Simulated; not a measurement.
# Al3GaN4 (Pm): the host for defect calculations, part 2 of 3

Aim: the runs on the perfect crystal Al3GaN4 (Pm) that a defect calculation needs first.

Plane-wave PAW DFT, r2SCAN; relaxation of the host's cell and atoms; PAW set soft_1 (the session's first sound run).

So far. Step 3 (Dielectric tensors of the host): The principal values of the electronic dielectric tensor are 4.78, 4.79 and 4.98. The principal values of the static dielectric tensor are 8.59, 8.63 and 9.91.

## Step 4: Primitive cell on a dense mesh

A dense mesh gives the host's converged energy, against which the supercell's sampling is tested.

This step: plane-wave PAW DFT, r2SCAN; single point of the host's primitive cell on a dense mesh; PAW set soft_1.

The input, dense/input.yaml:

```yaml
crystal:
  lattice:
    - [5.0379367997, 0.0, 6.31367e-05]
    - [0.0, 3.1248715824, 0.0]
    - [-0.0032883445, 0.0, 5.4102499739]
  atoms:
    - { symbol: Al, position: [0.5002012431, 0.5, 0.1672583389] }
    - { symbol: Al, position: [0.0006777293, 0.5, 0.8349084646] }
    - { symbol: Al, position: [0.0009909916, 0.0, 0.3316356571] }
    - { symbol: Ga, position: [0.4995292868, 0.0, 0.6662167545] }
    - { symbol: "N", position: [0.110710754, 0.0, 0.6663104254] }
    - { symbol: "N", position: [0.1226597549, 0.5, 0.1671305307] }
    - { symbol: "N", position: [0.6254249339, 0.5, 0.840689242] }
    - { symbol: "N", position: [0.6234043064, 0.0, 0.3258515867] }
basis:
  ecutwfc: 500
  xc_grid: 2
hamiltonian:
  xc: r2scan
  pseudopotentials: { kind: paw, paw: { folder: soft_1 } }
kpoints:
  mp_grid: { grid: [6, 9, 5] }
scf:
  occupations: { method: fermi_dirac, width: 0.01 }
  max_iter: 80
```

Launch:

```bash
dft run input.yaml --threads 4 --pin off --max-ram 15073MiB --backend cpu --events-out ev --progress --plain --runs-dir out
```

Numbers of over 12 decimals in the logs are rounded to 6 here.

Output:

```text
[...]
Crystal: 8 atoms, lattice volume = 85.173 Å³
Basis set: ecut = 500 eV, 2167 PW (Γ), exchange–correlation on 80×48×80 points (8 copies of the dense FFT grid, shifted against one another)
Bands: 29, of which v1, the nominal top of the filled ones, is band 21 counted from 1 (20 counted from 0)
Symmetry: 2 space group operations
[...]
k-points: 80 of 270 (time reversal used)
[...]
SCF iter   1: F=—  HF=-6965.332345 eV  |F-HF|=—  |Δ(HF+E_count)|=         —  Δρ=1.33e-1  dr2=1.59e1  dr2_τ=1.82e0  ethr=3.10e-3  ⟨swp⟩=6.4  Hψ=10850  notcnv=0
[...]
SCF iter   9: F=-6961.816282 eV  HF=-6961.816282 eV  |F-HF|=1.68e-8  |Δ(HF+E_count)|=   5.04e-7  Δρ=7.01e-6  dr2=3.97e-8  dr2_τ=4.07e-9  ethr=2.38e-10  ⟨swp⟩=1.2  Hψ=6299  notcnv=0
SCF 1 converged in 9 iterations: F = -6961.816282 eV  dr2 = 3.97e-8
[...]
SCF converged after 9 iterations
Free energy (F): -6961.816282 eV
[...]
Internal energy: -6961.816282 eV  (E = F + TS)
E sigma→0 (E₀):  -6961.816282 eV
Fermi energy:    9.629946 eV
[...]
```

Run time: 5.8 s. Hardware: 4 threads of Intel Xeon Platinum 8488C (Sapphire Rapids), shared host; peak memory 0.56 GiB.

## Step 5: Self-consistent run

This step: plane-wave PAW DFT, r2SCAN; single point of the defect-free supercell, a test of its k-points; PAW set soft_1.

System of this step: Al3GaN4 (Pm). The structure is monoclinic, space group Pm (No. 6). Conventional cell: a = 5.038 Å, b = 3.125 Å, c = 5.410 Å, α = 90.00°, β = 90.03°, γ = 90.00°. Al has 4 N at 1.88 to 1.90 Å nearest. Nearest to Al lie 4 N at 1.89 to 1.90 Å. Ga has 4 N at 1.93 to 1.96 Å nearest. N has 3 Al at 1.89 Å and 1 Ga at 1.96 Å nearest. N has 4 Al at 1.90 Å nearest. Farther neighbours and most contacts between anions are not listed.

The input, pristine.sampling/input.yaml:

```yaml
crystal:
  lattice:
    - [-5.0412251443, 3.1248715824, 5.4101868372]
    - [5.0346484552, -3.1248715824, 5.4103131106]
    - [5.0412251443, 3.1248715824, -5.4101868372]
  atoms:
    - { symbol: Al, position: [0.3336291694, 0.333729791, 0.5001006216] }
    - { symbol: Al, position: [0.3336291694, 0.833729791, 0.0001006216] }
    - { symbol: Al, position: [0.8336291694, 0.333729791, 0.0001006216] }
    - { symbol: Al, position: [0.8336291694, 0.833729791, 0.5001006216] }
    - { symbol: Al, position: [0.1674542323, 0.4177930969, 0.7503388646] }
    - { symbol: Al, position: [0.1674542323, 0.9177930969, 0.2503388646] }
    - { symbol: Al, position: [0.6674542323, 0.4177930969, 0.2503388646] }
    - { symbol: Al, position: [0.6674542323, 0.9177930969, 0.7503388646] }
    - { symbol: Al, position: [0.1658178285, 0.1663133243, 0.0004954958] }
    - { symbol: Al, position: [0.1658178285, 0.6663133243, 0.5004954958] }
    - { symbol: Al, position: [0.6658178285, 0.1663133243, 0.5004954958] }
    - { symbol: Al, position: [0.6658178285, 0.6663133243, 0.0004954958] }
    - { symbol: Ga, position: [0.3331083773, 0.0828730206, 0.7497646434] }
    - { symbol: Ga, position: [0.3331083773, 0.5828730206, 0.2497646434] }
    - { symbol: Ga, position: [0.8331083773, 0.0828730206, 0.2497646434] }
    - { symbol: Ga, position: [0.8331083773, 0.5828730206, 0.7497646434] }
    - { symbol: "N", position: [0.3331552127, 0.3885105897, 0.055355377] }
    - { symbol: "N", position: [0.3331552127, 0.8885105897, 0.555355377] }
    - { symbol: "N", position: [0.8331552127, 0.3885105897, 0.555355377] }
    - { symbol: "N", position: [0.8331552127, 0.8885105897, 0.055355377] }
    - { symbol: "N", position: [0.3335652654, 0.1448951428, 0.3113298775] }
    - { symbol: "N", position: [0.3335652654, 0.6448951428, 0.8113298775] }
    - { symbol: "N", position: [0.8335652654, 0.1448951428, 0.8113298775] }
    - { symbol: "N", position: [0.8335652654, 0.6448951428, 0.3113298775] }
    - { symbol: "N", position: [0.170344621, 0.233057088, 0.562712467] }
    - { symbol: "N", position: [0.170344621, 0.733057088, 0.062712467] }
    - { symbol: "N", position: [0.670344621, 0.233057088, 0.062712467] }
    - { symbol: "N", position: [0.670344621, 0.733057088, 0.562712467] }
    - { symbol: "N", position: [0.1629257934, 0.4746279466, 0.3117021532] }
    - { symbol: "N", position: [0.1629257934, 0.9746279466, 0.8117021532] }
    - { symbol: "N", position: [0.6629257934, 0.4746279466, 0.8117021532] }
    - { symbol: "N", position: [0.6629257934, 0.9746279466, 0.3117021532] }
basis:
  ecutwfc: 500
  xc_grid: 2
hamiltonian:
  xc: r2scan
  pseudopotentials: { kind: paw, paw: { folder: soft_1 } }
kpoints:
  mp_grid: { grid: [1, 1, 1], shift: [0.25, 0.25, 0.25] }
scf:
  occupations: { method: fermi_dirac, width: 0.01 }
  max_iter: 80
```

Output:

```text
[...]
Crystal: 32 atoms, lattice volume = 340.692 Å³
Basis set: ecut = 500 eV, 8651 PW (Γ), exchange–correlation on 120×120×120 points (8 copies of the dense FFT grid, shifted against one another)
Bands: 116, of which v1, the nominal top of the filled ones, is band 84 counted from 1 (83 counted from 0)
Symmetry: 8 space group operations
[...]
k-points: 1
[...]
SCF iter   1: F=—  HF=-27863.618991 eV  |F-HF|=—  |Δ(HF+E_count)|=         —  Δρ=1.30e-1  dr2=6.07e1  dr2_τ=6.94e0  ethr=3.10e-3  ⟨swp⟩=6.0  Hψ=429  notcnv=0  defer=14
[...]
SCF iter   9: F=-27850.259380 eV  HF=-27850.259380 eV  |F-HF|=2.73e-8  |Δ(HF+E_count)|=   1.42e-6  Δρ=6.60e-6  dr2=1.16e-7  dr2_τ=1.45e-8  ethr=2.03e-10  ⟨swp⟩=1.0  Hψ=277  notcnv=0
SCF 1 converged in 9 iterations: F = -27850.259380 eV  dr2 = 1.16e-7
[...]
SCF converged after 9 iterations
Free energy (F): -27850.259380 eV
[...]
Internal energy: -27850.259380 eV  (E = F + TS)
E sigma→0 (E₀):  -27850.259380 eV
Fermi energy:    10.331185 eV
[...]
```

Elapsed: 2.5 s, on 4 threads; peak memory 0.76 GiB; 8.6 s of CPU time.

This step gave:

```yaml
energy_over_dense_mesh: -0.09357 eV/atom
```

## Step 6: Defect free supercell relaxed from its symmetric sites

This cell, the one that will hold the defects, is built from the relaxed host. Its coarser k-points can move the atoms a little, so it is relaxed from the symmetric sites, as the reference for the test of stability.

This step: plane-wave PAW DFT, r2SCAN; relaxation of the defect-free supercell from its symmetric sites; PAW set soft_1.

pristine.symmetric/input.yaml, as its differences from pristine.sampling/input.yaml of step 5:

```diff
@@ -45,3 +45,3 @@
 kpoints:
-  mp_grid: { grid: [1, 1, 1], shift: [0.25, 0.25, 0.25] }
+  mp_grid: { grid: [2, 2, 2], shift: [0.5, 0.5, 0.5] }
 scf:
@@ -49 +49,12 @@
   max_iter: 80
+output:
+  forces: true
+relax:
+  f_tol: 0.01
+  max_steps: 60
+  escape_saddle: false
+checkpoint:
+  write: "../pristine.symmetric.run"
+  compress: false
+  write_wavefunctions: false
+  write_every: 100000
```

Output:

```text
[...]
Crystal: 32 atoms, lattice volume = 340.692 Å³
Basis set: ecut = 500 eV, 8651 PW (Γ), exchange–correlation on 120×120×120 points (8 copies of the dense FFT grid, shifted against one another)
Bands: 116, of which v1, the nominal top of the filled ones, is band 84 counted from 1 (83 counted from 0)
Symmetry: 8 space group operations
[...]
k-points: 4 of 8 (time reversal used)
[...]
SCF iter   1: F=—  HF=-27861.279093 eV  |F-HF|=—  |Δ(HF+E_count)|=         —  Δρ=1.33e-1  dr2=6.35e1  dr2_τ=7.29e0  ethr=3.10e-3  ⟨swp⟩=6.0  Hψ=1740  notcnv=0  defer=65
[...]
SCF iter   8: F=-27847.177890 eV  HF=-27847.177892 eV  |F-HF|=1.79e-6  |Δ(HF+E_count)|=   7.58e-6  Δρ=2.23e-5  dr2=1.58e-6  dr2_τ=1.92e-7  ethr=1.49e-9  ⟨swp⟩=4.0  Hψ=1385  notcnv=0
SCF 1 converged in 8 iterations: F = -27847.177890 eV  dr2 = 1.58e-6
[...]
relax step   1: F+E_penalty+E_count = -27847.17789041 eV  Δ(F+E_penalty+E_count) = +0.000e0 eV  max|allowed force component| = 1.242e-2 eV/Å  Δτ_max = 0.0000 Å  (8 SCF iters, dr2 threshold 2.50e-6 eV, accepted)
[...]
SCF iter   4: F=-27847.177940 eV  HF=-27847.177940 eV  |F-HF|=2.52e-9  |Δ(HF+E_count)|=   1.04e-7  Δρ=4.99e-6  dr2=4.67e-8  dr2_τ=1.90e-9  ethr=5.95e-11  ⟨swp⟩=4.0  Hψ=1407  notcnv=0
SCF 2 converged in 4 iterations: F = -27847.177940 eV  dr2 = 4.67e-8
relax step   2: F+E_penalty+E_count = -27847.17793980 eV  Δ(F+E_penalty+E_count) = -4.940e-5 eV  max|allowed force component| = 7.965e-3 eV/Å  Δτ_max = 0.0006 Å  (4 SCF iters, accepted)
[...]
SCF iter   2: F=-27847.177940 eV  HF=-27847.177940 eV  |F-HF|=4.39e-9  |Δ(HF+E_count)|=   8.76e-9  Δρ=2.73e-6  dr2=1.58e-8  dr2_τ=4.95e-10  ethr=2.78e-11  ⟨swp⟩=3.0  Hψ=1152  notcnv=0
SCF 3 converged in 2 iterations: F = -27847.177940 eV  dr2 = 1.58e-8
SCF converged after 2 iterations
Free energy (F): -27847.177940 eV
[...]
Internal energy: -27847.177940 eV  (E = F + TS)
E sigma→0 (E₀):  -27847.177940 eV
Fermi energy:    10.022961 eV
[...]
--- Forces (eV/Å), atoms counted from 1 ---
  atom   1  Al     0.00800583     0.00000000     0.00253737
  atom   2  Al     0.00800583     0.00000000     0.00253737
  atom   3  Al     0.00800583     0.00000000     0.00253737
  atom   4  Al     0.00800583     0.00000000     0.00253737
  atom   5  Al     0.00220745     0.00000000    -0.00592156
  atom   6  Al     0.00220745     0.00000000    -0.00592156
  atom   7  Al     0.00220745     0.00000000    -0.00592156
  atom   8  Al     0.00220745     0.00000000    -0.00592156
  atom   9  Al     0.00484166     0.00000000    -0.00532123
  atom  10  Al     0.00484166     0.00000000    -0.00532123
  atom  11  Al     0.00484166     0.00000000    -0.00532123
  atom  12  Al     0.00484166     0.00000000    -0.00532123
  atom  13  Ga     0.00188679     0.00000000     0.00233139
  atom  14  Ga     0.00188679     0.00000000     0.00233139
  atom  15  Ga     0.00188679     0.00000000     0.00233139
  atom  16  Ga     0.00188679     0.00000000     0.00233139
  atom  17  N     -0.00344612    -0.00000000     0.00649578
  atom  18  N     -0.00344612    -0.00000000     0.00649578
  atom  19  N     -0.00344612    -0.00000000     0.00649578
  atom  20  N     -0.00344612    -0.00000000     0.00649578
  atom  21  N     -0.00659313    -0.00000000     0.00613637
  atom  22  N     -0.00659313    -0.00000000     0.00613637
  atom  23  N     -0.00659313    -0.00000000     0.00613637
  atom  24  N     -0.00659313    -0.00000000     0.00613637
  atom  25  N     -0.00095981    -0.00000000     0.00000239
  atom  26  N     -0.00095981    -0.00000000     0.00000239
  atom  27  N     -0.00095981    -0.00000000     0.00000239
  atom  28  N     -0.00095981    -0.00000000     0.00000239
  atom  29  N     -0.00568701    -0.00000000    -0.00642653
  atom  30  N     -0.00568701    -0.00000000    -0.00642653
  atom  31  N     -0.00568701    -0.00000000    -0.00642653
  atom  32  N     -0.00568701    -0.00000000    -0.00642653
  max |Σ_I F_I| component: 1.02e-3 eV/Å
--- Relaxed structure (2 steps of the walk, 2 accepted, 0 SCFs on fresh bases) ---
  F+E_penalty+E_count = -27847.17793980 eV   max|allowed force component| = 7.965e-3 eV/Å
  atoms:
    - { symbol: Al, position: [0.333615, 0.333753, 0.500138] }
    - { symbol: Al, position: [0.333615, 0.833753, 0.000138] }
    - { symbol: Al, position: [0.833615, 0.333753, 0.000138] }
    - { symbol: Al, position: [0.833615, 0.833753, 0.500138] }
    - { symbol: Al, position: [0.167484, 0.417813, 0.750330] }
    - { symbol: Al, position: [0.167484, 0.917813, 0.250330] }
    - { symbol: Al, position: [0.667484, 0.417813, 0.250330] }
    - { symbol: Al, position: [0.667484, 0.917813, 0.750330] }
    - { symbol: Al, position: [0.165822, 0.166341, 0.000519] }
    - { symbol: Al, position: [0.165822, 0.666341, 0.500519] }
    - { symbol: Al, position: [0.665822, 0.166341, 0.500519] }
    - { symbol: Al, position: [0.665822, 0.666341, 0.000519] }
    - { symbol: Ga, position: [0.333082, 0.082819, 0.749737] }
    - { symbol: Ga, position: [0.333082, 0.582819, 0.249737] }
    - { symbol: Ga, position: [0.833082, 0.082819, 0.249737] }
    - { symbol: Ga, position: [0.833082, 0.582819, 0.749737] }
    - { symbol: N, position: [0.333192, 0.388502, 0.055310] }
    - { symbol: N, position: [0.333192, 0.888502, 0.555310] }
    - { symbol: N, position: [0.833192, 0.388502, 0.555310] }
    - { symbol: N, position: [0.833192, 0.888502, 0.055310] }
    - { symbol: N, position: [0.333595, 0.144945, 0.311349] }
    - { symbol: N, position: [0.333595, 0.644945, 0.811349] }
    - { symbol: N, position: [0.833595, 0.144945, 0.811349] }
    - { symbol: N, position: [0.833595, 0.644945, 0.311349] }
    - { symbol: N, position: [0.170316, 0.233018, 0.562701] }
    - { symbol: N, position: [0.170316, 0.733018, 0.062701] }
    - { symbol: N, position: [0.670316, 0.233018, 0.062701] }
    - { symbol: N, position: [0.670316, 0.733018, 0.562701] }
    - { symbol: N, position: [0.162894, 0.474608, 0.311714] }
    - { symbol: N, position: [0.162894, 0.974608, 0.811714] }
    - { symbol: N, position: [0.662894, 0.474608, 0.811714] }
    - { symbol: N, position: [0.662894, 0.974608, 0.311714] }
```

The job ended after 12 s (4 threads; peak memory 1.4 GiB; 44 s of CPU time).

Hardly anything moved in the relaxation; the energy changed by under 0.2 meV an atom.

(Continued in part 3 of 3.)

[Logs are printed without paths, hosts, clocks, repeated set-up lines and the standing remarks that a program may print on its own settings, such as how far it seeks lower states.]

[Hosts, paths, dates, database ids (printed as entryN), source tags and the programs' standing remarks are cut or masked in the printed files.]

[Runs of the host that timed out are not shown.]

[For some hosts the program warned that the k-mesh of the response run may be too coarse for force constants and the static dielectric constant; such warnings are not always shown.]

[The program warned that the k-mesh of a response run behind this text may be too coarse: force constants, and the static dielectric constant and all else formed from them, are not shown converged.]
